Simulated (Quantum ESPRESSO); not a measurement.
# Strain and the band edges of MgTe

Aim: how do the band edges of MgTe move and split under small strains?

Method: DFT PBEsol, scalar-relativistic, plane waves, PseudoDojo norm-conserving pseudopotentials, in Quantum ESPRESSO 7.5.

This is a report of a sequence of runs, with most program output left out.

### 1. Starting point

The structure is hexagonal, space group P6_3mc (No. 186). The conventional cell has a = 4.520 Å, b = 4.520 Å, c = 7.330 Å, α = 90.00°, β = 90.00°, γ = 120.00°. Mg has 4 Te at 2.74 to 2.82 Å nearest. Nearest to Te lie 4 Mg at 2.74 to 2.82 Å. Farther neighbours and most contacts between anions are not listed.

### 2. Ground state

The self-consistent density of the unstrained cell, on which its band runs build.

Input file scf.in:

```
&CONTROL
  calculation = 'scf'
  prefix      = 'x'
  outdir      = './tmp'
  pseudo_dir  = './pseudo'
  tprnfor     = .true.
  tstress     = .true.
/
&SYSTEM
  ibrav       = 0
  nat         = 4
  ntyp        = 2
  ecutwfc     = 84.0
  occupations = 'fixed'
  nbnd        = 28
/
&ELECTRONS
  conv_thr         = 1.0d-12
  mixing_beta      = 0.7
  electron_maxstep = 100
/
ATOMIC_SPECIES
 Mg     24.3050  Mg.upf
 Te    127.6000  Te.upf
CELL_PARAMETERS angstrom
     4.520000000    0.000000000    0.000000000
    -2.260000000    3.914435000    0.000000000
     0.000000000    0.000000000    7.330000000
ATOMIC_POSITIONS crystal
 Mg     0.333333000   0.666667000   0.000000000
 Mg     0.666667000   0.333333000   0.500000000
 Te     0.333333000   0.666667000   0.385000000
 Te     0.666667000   0.333333000   0.885000000
K_POINTS automatic
 9 9 4 0 0 0
```

Started as:

```sh
OMP_NUM_THREADS=1 mpirun -n 4 pw.x -nk 4 -in scf.in > scf.out
```

It took 60 s on 4 MPI ranks of Arm Neoverse V2, shared host; peak memory 0.18 GiB.

Numbers from this step:

```
free energy                  : -8927.8005 eV
energy per atom              : -2231.9501 eV
volume per atom              : 32.42 Å³
pressure                     : 1.150 GPa
gap on the ground-state mesh : 2.423 eV
```

At this level the gap is 2.42 eV on the k-mesh of the self-consistent run, which can miss the band edges.

### 3. Effective masses

The curvature is taken from levels at small steps around each extremum, in 13 directions and at two step lengths.

Input file bands.in:

```
&CONTROL
  verbosity = 'high'
  calculation = 'bands'
  prefix      = 'x'
  outdir      = './tmp'
  pseudo_dir  = './pseudo'
/
&SYSTEM
  nbnd = 36
  ibrav       = 0
  nat         = 4
  ntyp        = 2
  ecutwfc     = 84.0
  occupations = 'fixed'
/
&ELECTRONS
  diago_full_acc = .true.
  diago_thr_init = 1.0d-9
  conv_thr         = 1.0d-12
  mixing_beta      = 0.7
  electron_maxstep = 100
/
ATOMIC_SPECIES
 Mg     24.3050  Mg.upf
 Te    127.6000  Te.upf
CELL_PARAMETERS angstrom
     4.520000000    0.000000000    0.000000000
    -2.260000000    3.914435000    0.000000000
     0.000000000    0.000000000    7.330000000
ATOMIC_POSITIONS crystal
 Mg     0.333333000   0.666667000   0.000000000
 Mg     0.666667000   0.333333000   0.500000000
 Te     0.333333000   0.666667000   0.385000000
 Te     0.666667000   0.333333000   0.885000000
K_POINTS crystal
 212
   0.000000000  0.000000000  0.000000000 1
   0.005755043 -0.002877521  0.000000000 1
   0.000000000  0.004984013  0.000000000 1
   0.000000000  0.000000000  0.009332846 1
   0.004069430  0.001489515  0.000000000 1
   0.004069430 -0.005558945  0.000000000 1
   0.004069430 -0.002034715  0.006599319 1
   0.004069430 -0.002034715 -0.006599319 1
      [... 204 more points cut here ...]
```

Started as:

```sh
OMP_NUM_THREADS=1 mpirun -n 4 pw.x -nk 4 -in bands.in > bands.out
```

Run time: 3 min. Hardware: 4 MPI ranks; peak memory 0.11 GiB.

This step gave:

* gap: 2.424 eV
* least direct gap at the extrema: 2.424 eV

Principal masses from central differences at 0.008 and 0.03 1/Å; none where several bands meet, where no mass tensor could be fitted or where the gap at the point is too small for a parabola; 0.04 and 0.08 1/Å away from Γ, extrapolated to zero step, since the plane-wave count jumps with k. Band extrema:

```csv
band,point,k1,k2,k3,valleys in the zone,degeneracy,E - E_VBM (eV),direct gap there (eV),m1 (m_e),m2 (m_e),m3 (m_e),DOS mass of one valley (m_e),conductivity mass (m_e),non-parabolicity (1/eV)
conduction,Γ,0,0,0,1,1,2.424,2.424,0.153,0.175,0.175,0.168,0.167,-
conduction,"(0,-0.5,0.35)",0,-0.5,0.3524,6,1,2.892,3.692,0.258,0.288,1.2,0.447,0.367,-
conduction,M,0,-0.5,0,3,1,2.949,3.561,0.165,0.986,0.992,0.544,0.371,-
valence,Γ,0,0,0,1,1,0,2.424,0.146,2.14,2.14,0.875,0.385,-
```

The refined gap is 2.424 eV, within a few meV of the value on the ground-state mesh. Spin–orbit coupling is left out, and with these heavy atoms it can move the edges and change the masses.

### 4. Ground state of the strained cell: uniform, +1 %

Uniform scaling of the cell gives the volume potentials and the stiffness against it.

The cell differs from the one that the last finished run ended in (a 4.520 → 4.565 Å, b 4.520 → 4.565 Å, c 7.330 → 7.403 Å).

Input file relax.in:

```
&CONTROL
  calculation   = 'relax'
  prefix        = 'x'
  outdir        = './tmp'
  pseudo_dir    = './pseudo'
  tprnfor       = .true.
  tstress       = .true.
  forc_conv_thr = 1.5d-04
  etot_conv_thr = 1.0d-06
  nstep         = 40
/
&SYSTEM
  ibrav       = 0
  nat         = 4
  ntyp        = 2
  ecutwfc     = 84.0
  occupations = 'fixed'
  nbnd        = 28
/
&ELECTRONS
  conv_thr         = 1.0d-10
  mixing_beta      = 0.7
  electron_maxstep = 100
/
&IONS
/
ATOMIC_SPECIES
 Mg     24.3050  Mg.upf
 Te    127.6000  Te.upf
CELL_PARAMETERS angstrom
     4.565200000    0.000000000    0.000000000
    -2.282600000    3.953579350    0.000000000
     0.000000000    0.000000000    7.403300000
ATOMIC_POSITIONS crystal
 Mg     0.333333000   0.666667000   0.000000000
 Mg     0.666667000   0.333333000   0.500000000
 Te     0.333333000   0.666667000   0.385000000
 Te     0.666667000   0.333333000   0.885000000
K_POINTS automatic
 6 6 4 0 0 0
```

Started as:

```sh
OMP_NUM_THREADS=1 mpirun -n 4 pw.x -nk 4 -in relax.in > relax.out
```

It took 3.3 min on 4 MPI ranks; peak memory 0.18 GiB; 13 min of CPU time.

Step by step:

```csv
step,energy less that of the first step (eV),largest force (eV/Å)
1,0.0000,0.2098
2,-0.0034,0.1804
3,-0.0065,0.1469
4,-0.0099,0.0948
5,-0.0122,0.0127
6,-0.0123,0.0004
7,-0.0123,0.0000
```

The atoms that moved most (Å):

```csv
atom,dx,dy,dz,length
Mg1,0.000,0.000,0.028,0.028
Te3,0.000,0.000,-0.028,0.028
Te4,0.000,0.000,-0.028,0.028
Mg2,0.000,0.000,0.028,0.028
```

First to last step the energy falls by 0.012 eV; the largest move, 0.028 Å, is that of Mg1 and 3 other atoms alike.

### 5. Strained cell: uniform, +1 %

The levels at the band extrema in this cell.

Input file bands.in:

```
&CONTROL
  verbosity = 'high'
  calculation   = 'bands'
  prefix        = 'x'
  outdir        = './tmp'
  pseudo_dir    = './pseudo'
/
&SYSTEM
  nbnd = 33
  ibrav       = 0
  nat         = 4
  ntyp        = 2
  ecutwfc     = 84.0
  occupations = 'fixed'
/
&ELECTRONS
  diago_full_acc = .true.
  diago_thr_init = 1.0d-9
  conv_thr         = 1.0d-10
  mixing_beta      = 0.7
  electron_maxstep = 100
/
ATOMIC_SPECIES
 Mg     24.3050  Mg.upf
 Te    127.6000  Te.upf
CELL_PARAMETERS angstrom
     4.565200000    0.000000000    0.000000000
    -2.282600000    3.953579350    0.000000000
     0.000000000    0.000000000    7.403300000
ATOMIC_POSITIONS crystal
 Mg     0.333333000   0.666667000   0.003846864
 Mg     0.666667000   0.333333000   0.503846864
 Te     0.333333000   0.666667000   0.381153136
 Te     0.666667000   0.333333000   0.881153136
K_POINTS crystal
 8
   0.000000000  0.000000000  0.000000000 1
   0.500000000  0.500000000 -0.352402049 1
   0.000000000  0.500000000 -0.352402049 1
   0.500000000  0.000000000 -0.352402049 1
   0.500000000  0.500000000  0.000000000 1
   0.000000000  0.500000000  0.000000000 1
   0.500000000  0.000000000  0.000000000 1
   0.000000000  0.000000000  0.000000000 1
```

Started as:

```sh
OMP_NUM_THREADS=1 mpirun -n 4 pw.x -nk 4 -in bands.in > bands.out
```

It took 7.4 s on 4 MPI ranks; peak memory 0.18 GiB; 29 s of CPU time.

From the highest filled level of the list; bands 1 to 26 are filled. Levels at the listed points:

```csv
k1,k2,k3,band 24 (eV),band 25 (eV),band 26 (eV),band 27 (eV),band 28 (eV),band 29 (eV)
0,0,0,-0.0317,-0.0317,0,2.368,2.894,5.237
0.5,0.5,-0.3524,-1.085,-0.7395,-0.7326,2.947,3.3,4.398
0,0.5,-0.3524,-1.085,-0.7395,-0.7326,2.947,3.3,4.398
0.5,0,-0.3524,-1.085,-0.7395,-0.7326,2.947,3.3,4.398
0.5,0.5,0,-1.273,-1.035,-0.4697,3.067,3.802,4.199
0,0.5,0,-1.273,-1.035,-0.4696,3.067,3.803,4.199
0.5,0,0,-1.273,-1.035,-0.4696,3.067,3.803,4.199
0,0,0,-0.0317,-0.0317,0,2.368,2.894,5.237
```

### 6. Ground state of the strained cell: uniform, -1 %

The same strain reversed: the difference of the two runs gives the linear term.

The cell differs from the one that the last finished run ended in (a 4.565 → 4.475 Å, b 4.565 → 4.475 Å, c 7.403 → 7.257 Å).

relax.in, as its differences from that of step 4:

```diff
@@ -30,5 +30,5 @@
 CELL_PARAMETERS angstrom
-     4.565200000    0.000000000    0.000000000
-    -2.282600000    3.953579350    0.000000000
-     0.000000000    0.000000000    7.403300000
+     4.474800000    0.000000000    0.000000000
+    -2.237400000    3.875290650    0.000000000
+     0.000000000    0.000000000    7.256700000
 ATOMIC_POSITIONS crystal
```

Started as:

```sh
OMP_NUM_THREADS=1 mpirun -n 4 pw.x -nk 4 -in relax.in > relax.out
```

Elapsed: 2.5 min, on 4 MPI ranks; peak memory 0.18 GiB.

The steps of the relaxation:

```csv
step,energy less that of the first step (eV),largest force (eV/Å)
1,0.0000,0.2432
2,-0.0045,0.2031
3,-0.0084,0.1570
4,-0.0124,0.0842
5,-0.0140,0.0051
6,-0.0140,0.0002
```

The atoms that moved most (Å):

```csv
atom,dx,dy,dz,length
Te3,0.000,0.000,-0.028,0.028
Mg1,0.000,0.000,0.028,0.028
Mg2,0.000,0.000,0.028,0.028
Te4,0.000,0.000,-0.028,0.028
```

The relaxation ends 3.5 meV an atom lower, with a largest force of 1.7e-4 eV/Å.

### 7. Strained cell: uniform, -1 %

bands.in, as its differences from that of step 5:

```diff
@@ -26,10 +26,10 @@
 CELL_PARAMETERS angstrom
-     4.565200000    0.000000000    0.000000000
-    -2.282600000    3.953579350    0.000000000
-     0.000000000    0.000000000    7.403300000
+     4.474800000    0.000000000    0.000000000
+    -2.237400000    3.875290650    0.000000000
+     0.000000000    0.000000000    7.256700000
 ATOMIC_POSITIONS crystal
- Mg     0.333333000   0.666667000   0.003846864
- Mg     0.666667000   0.333333000   0.503846864
- Te     0.333333000   0.666667000   0.381153136
- Te     0.666667000   0.333333000   0.881153136
+ Mg     0.333333000   0.666667000   0.003826882
+ Mg     0.666667000   0.333333000   0.503826882
+ Te     0.333333000   0.666667000   0.381173118
+ Te     0.666667000   0.333333000   0.881173118
 K_POINTS crystal
```

Started as:

```sh
OMP_NUM_THREADS=1 mpirun -n 4 pw.x -nk 4 -in bands.in > bands.out
```

Run time: 6.4 s. Hardware: 4 MPI ranks; peak memory 0.18 GiB; 25 s of CPU time.

From the highest filled level of the list; bands 1 to 26 are filled. Levels at the listed points:

```csv
k1,k2,k3,band 24 (eV),band 25 (eV),band 26 (eV),band 27 (eV),band 28 (eV),band 29 (eV)
0,0,0,-0.0351,-0.0351,0,2.638,3.017,5.299
0.5,0.5,-0.3524,-1.178,-0.8037,-0.7949,2.958,3.307,4.452
0,0.5,-0.3524,-1.178,-0.8037,-0.7949,2.958,3.307,4.452
0.5,0,-0.3524,-1.178,-0.8037,-0.7949,2.958,3.307,4.452
0.5,0.5,0,-1.38,-1.138,-0.5065,3.039,3.871,4.272
0,0.5,0,-1.38,-1.139,-0.5064,3.039,3.871,4.273
0.5,0,0,-1.38,-1.139,-0.5064,3.039,3.871,4.273
0,0,0,-0.0351,-0.0351,0,2.638,3.017,5.299
```

### 8. Ground state of the strained cell: along x, +1 %

A stretch along x gives the potentials and stresses for that axis.

The cell differs from the one that the last finished run ended in (a 4.475 → 4.565 Å, b 4.475 → 4.531 Å, c 7.257 → 7.330 Å, γ 120.0 → 120.2°).

relax.in, as its differences from that of step 6:

```diff
@@ -30,5 +30,5 @@
 CELL_PARAMETERS angstrom
-     4.474800000    0.000000000    0.000000000
-    -2.237400000    3.875290650    0.000000000
-     0.000000000    0.000000000    7.256700000
+     4.565200000    0.000000000    0.000000000
+    -2.282600000    3.914435000    0.000000000
+     0.000000000    0.000000000    7.330000000
 ATOMIC_POSITIONS crystal
```

Started as:

```sh
OMP_NUM_THREADS=1 mpirun -n 4 pw.x -nk 4 -in relax.in > relax.out
```

Wall time 4.9 min (4 MPI ranks); peak memory 0.19 GiB.

The steps of the relaxation:

```csv
step,energy less that of the first step (eV),largest force (eV/Å)
1,0.0000,0.2008
2,-0.0030,0.1692
3,-0.0058,0.1338
4,-0.0087,0.0790
5,-0.0102,0.0067
6,-0.0102,0.0048
7,-0.0102,0.0037
```

The atoms that moved most (Å):

```csv
atom,dx,dy,dz,length
Te4,0.000,0.007,-0.024,0.025
Te3,0.000,-0.007,-0.024,0.025
Mg2,0.000,0.006,0.024,0.025
Mg1,0.000,-0.006,0.024,0.025
```

The relaxed structure:

```xyz
4
Lattice="4.5652 0.0000 0.0000 -2.2826 3.9144 0.0000 0.0000 0.0000 7.3300" Properties=species:S:1:pos:R:3 pbc="T T T"
Mg    0.0000    2.6036    0.0240
Mg    2.2826    1.3108    3.6890
Te    0.0000    2.6031    2.7981
Te    2.2826    1.3114    6.4631
```

The relaxation ends 2.5 meV an atom lower, with a largest force of 0.0037 eV/Å.

### 9. Strained cell: along x, +1 %

bands.in, as its differences from that of step 7:

```diff
@@ -26,10 +26,10 @@
 CELL_PARAMETERS angstrom
-     4.474800000    0.000000000    0.000000000
-    -2.237400000    3.875290650    0.000000000
-     0.000000000    0.000000000    7.256700000
+     4.565200000    0.000000000    0.000000000
+    -2.282600000    3.914435000    0.000000000
+     0.000000000    0.000000000    7.330000000
 ATOMIC_POSITIONS crystal
- Mg     0.333333000   0.666667000   0.003826882
- Mg     0.666667000   0.333333000   0.503826882
- Te     0.333333000   0.666667000   0.381173118
- Te     0.666667000   0.333333000   0.881173118
+ Mg     0.332563982   0.665128963   0.003271397
+ Mg     0.667436018   0.334871037   0.503271397
+ Te     0.332495192   0.664991384   0.381728603
+ Te     0.667504808   0.335008616   0.881728603
 K_POINTS crystal
```

Started as:

```sh
OMP_NUM_THREADS=1 mpirun -n 4 pw.x -nk 4 -in bands.in > bands.out
```

Run time: 6.9 s. Hardware: 4 MPI ranks; peak memory 0.18 GiB; 27 s of CPU time.

From the highest filled level of the list; bands 1 to 26 are filled. Levels at the listed points:

```csv
k1,k2,k3,band 24 (eV),band 25 (eV),band 26 (eV),band 27 (eV),band 28 (eV),band 29 (eV)
0,0,0,-0.0882,-0.0407,0,2.436,2.881,5.182
0.5,0.5,-0.3524,-1.127,-0.7692,-0.7606,2.946,3.297,4.405
0,0.5,-0.3524,-1.194,-0.8244,-0.7636,2.924,3.233,4.43
0.5,0,-0.3524,-1.127,-0.7692,-0.7605,2.946,3.297,4.405
0.5,0.5,0,-1.321,-1.09,-0.486,3.045,3.838,4.232
0,0.5,0,-1.389,-1.072,-0.5471,2.969,3.759,4.2
0.5,0,0,-1.321,-1.09,-0.486,3.045,3.838,4.232
0,0,0,-0.0882,-0.0407,0,2.436,2.881,5.182
```

### 10. Ground state of the strained cell: along x, -1 %

The cell differs from the one that the last finished run ended in (a 4.565 → 4.475 Å, b 4.531 → 4.509 Å, γ 120.2 → 119.8°).

relax.in, as its differences from that of step 8:

```diff
@@ -30,4 +30,4 @@
 CELL_PARAMETERS angstrom
-     4.565200000    0.000000000    0.000000000
-    -2.282600000    3.914435000    0.000000000
+     4.474800000    0.000000000    0.000000000
+    -2.237400000    3.914435000    0.000000000
      0.000000000    0.000000000    7.330000000
```

Started as:

```sh
OMP_NUM_THREADS=1 mpirun -n 4 pw.x -nk 4 -in relax.in > relax.out
```

Wall time 5.6 min (4 MPI ranks); peak memory 0.18 GiB.

Step by step:

```csv
step,energy less that of the first step (eV),largest force (eV/Å)
1,0.0000,0.2724
2,-0.0056,0.2298
3,-0.0106,0.1811
4,-0.0159,0.1048
5,-0.0184,0.0106
6,-0.0184,0.0067
7,-0.0184,0.0056
8,-0.0184,0.0045
9,-0.0184,0.0029
```

The atoms that moved most (Å):

```csv
atom,dx,dy,dz,length
Te4,0.000,-0.007,-0.032,0.033
Te3,0.000,0.007,-0.032,0.033
Mg2,0.000,-0.005,0.032,0.033
Mg1,0.000,0.005,0.032,0.033
```

The relaxed structure:

```xyz
4
Lattice="4.4748 0.0000 0.0000 -2.2374 3.9144 0.0000 0.0000 0.0000 7.3300" Properties=species:S:1:pos:R:3 pbc="T T T"
Mg    0.0000    2.6148    0.0322
Mg    2.2374    1.2997    3.6972
Te    0.0000    2.6165    2.7898
Te    2.2374    1.2980    6.4548
```

The relaxation ends 4.6 meV an atom lower, with a largest force of 0.0029 eV/Å.

### 11. Strained cell: along x, -1 %

bands.in, as its differences from that of step 9:

```diff
@@ -26,10 +26,10 @@
 CELL_PARAMETERS angstrom
-     4.565200000    0.000000000    0.000000000
-    -2.282600000    3.914435000    0.000000000
+     4.474800000    0.000000000    0.000000000
+    -2.237400000    3.914435000    0.000000000
      0.000000000    0.000000000    7.330000000
 ATOMIC_POSITIONS crystal
- Mg     0.332563982   0.665128963   0.003271397
- Mg     0.667436018   0.334871037   0.503271397
- Te     0.332495192   0.664991384   0.381728603
- Te     0.667504808   0.335008616   0.881728603
+ Mg     0.333991640   0.667984279   0.004394754
+ Mg     0.666008360   0.332015721   0.504394754
+ Te     0.334207421   0.668415842   0.380605246
+ Te     0.665792579   0.331584158   0.880605246
 K_POINTS crystal
```

Started as:

```sh
OMP_NUM_THREADS=1 mpirun -n 4 pw.x -nk 4 -in bands.in > bands.out
```

Run time: 6.6 s. Hardware: 4 MPI ranks; peak memory 0.18 GiB.

From the highest filled level of the list; bands 1 to 26 are filled. Levels at the listed points:

```csv
k1,k2,k3,band 24 (eV),band 25 (eV),band 26 (eV),band 27 (eV),band 28 (eV),band 29 (eV)
0,0,0,-0.0497,-0.0246,0,2.54,3.005,5.26
0.5,0.5,-0.3524,-1.158,-0.7962,-0.7893,2.938,3.29,4.422
0,0.5,-0.3524,-1.088,-0.8029,-0.7228,2.958,3.354,4.397
0.5,0,-0.3524,-1.158,-0.7962,-0.7892,2.938,3.29,4.422
0.5,0.5,0,-1.353,-1.103,-0.5132,3.039,3.821,4.207
0,0.5,0,-1.282,-1.124,-0.4495,3.117,3.897,4.247
0.5,0,0,-1.353,-1.103,-0.5132,3.04,3.821,4.207
0,0,0,-0.0497,-0.0246,0,2.54,3.005,5.26
```

### 12. Ground state of the strained cell: along z, +1 %

A stretch along z gives the potentials and stresses for that axis.

The cell differs from the one that the last finished run ended in (a 4.475 → 4.520 Å, b 4.509 → 4.520 Å, c 7.330 → 7.403 Å, γ 119.8 → 120.0°).

relax.in, as its differences from that of step 10:

```diff
@@ -30,5 +30,5 @@
 CELL_PARAMETERS angstrom
-     4.474800000    0.000000000    0.000000000
-    -2.237400000    3.914435000    0.000000000
-     0.000000000    0.000000000    7.330000000
+     4.520000000    0.000000000    0.000000000
+    -2.260000000    3.914435000    0.000000000
+     0.000000000    0.000000000    7.403300000
 ATOMIC_POSITIONS crystal
```

Started as:

```sh
OMP_NUM_THREADS=1 mpirun -n 4 pw.x -nk 4 -in relax.in > relax.out
```

The job ended after 2.7 min (4 MPI ranks; peak memory 0.18 GiB; 11 min of CPU time).

The relaxation ends 5.3 meV an atom lower, with a largest force of 3.1e-4 eV/Å.

### 13. Strained cell: along z, +1 %

bands.in, as its differences from that of step 11:

```diff
@@ -26,10 +26,10 @@
 CELL_PARAMETERS angstrom
-     4.474800000    0.000000000    0.000000000
-    -2.237400000    3.914435000    0.000000000
-     0.000000000    0.000000000    7.330000000
+     4.520000000    0.000000000    0.000000000
+    -2.260000000    3.914435000    0.000000000
+     0.000000000    0.000000000    7.403300000
 ATOMIC_POSITIONS crystal
- Mg     0.333991640   0.667984279   0.004394754
- Mg     0.666008360   0.332015721   0.504394754
- Te     0.334207421   0.668415842   0.380605246
- Te     0.665792579   0.331584158   0.880605246
+ Mg     0.333333000   0.666667000   0.004928752
+ Mg     0.666667000   0.333333000   0.504928752
+ Te     0.333333000   0.666667000   0.380071248
+ Te     0.666667000   0.333333000   0.880071248
 K_POINTS crystal
```

Started as:

```sh
OMP_NUM_THREADS=1 mpirun -n 4 pw.x -nk 4 -in bands.in > bands.out
```

It took 6.4 s on 4 MPI ranks; peak memory 0.18 GiB; 25 s of CPU time.

From the highest filled level of the list; bands 1 to 26 are filled. Levels at the listed points:

```csv
k1,k2,k3,band 24 (eV),band 25 (eV),band 26 (eV),band 27 (eV),band 28 (eV),band 29 (eV)
0,0,0,-0.0316,-1.00e-4,0,2.461,3.009,5.309
0.5,0.5,-0.3524,-1.078,-0.7769,-0.7253,2.947,3.329,4.392
0,0.5,-0.3524,-1.078,-0.777,-0.7253,2.947,3.329,4.392
0.5,0,-0.3524,-1.078,-0.777,-0.7253,2.947,3.329,4.392
0.5,0.5,0,-1.265,-1.067,-0.4626,3.105,3.836,4.186
0,0.5,0,-1.265,-1.067,-0.4626,3.105,3.836,4.186
0.5,0,0,-1.265,-1.067,-0.4626,3.105,3.836,4.186
0,0,0,-0.0316,-1.00e-4,0,2.461,3.009,5.309
```

(Part 1 of 2 ends here.)

[Launcher and loader lines and one remark on files are left out of these logs.]

[Logs are printed without paths, hosts, clocks, repeated set-up lines and the standing remarks that a program may print on its own settings, such as how far it seeks lower states.]

[Hosts, paths, dates, database ids (printed as entryN), source tags and the programs' standing remarks are cut or masked in the printed files.]
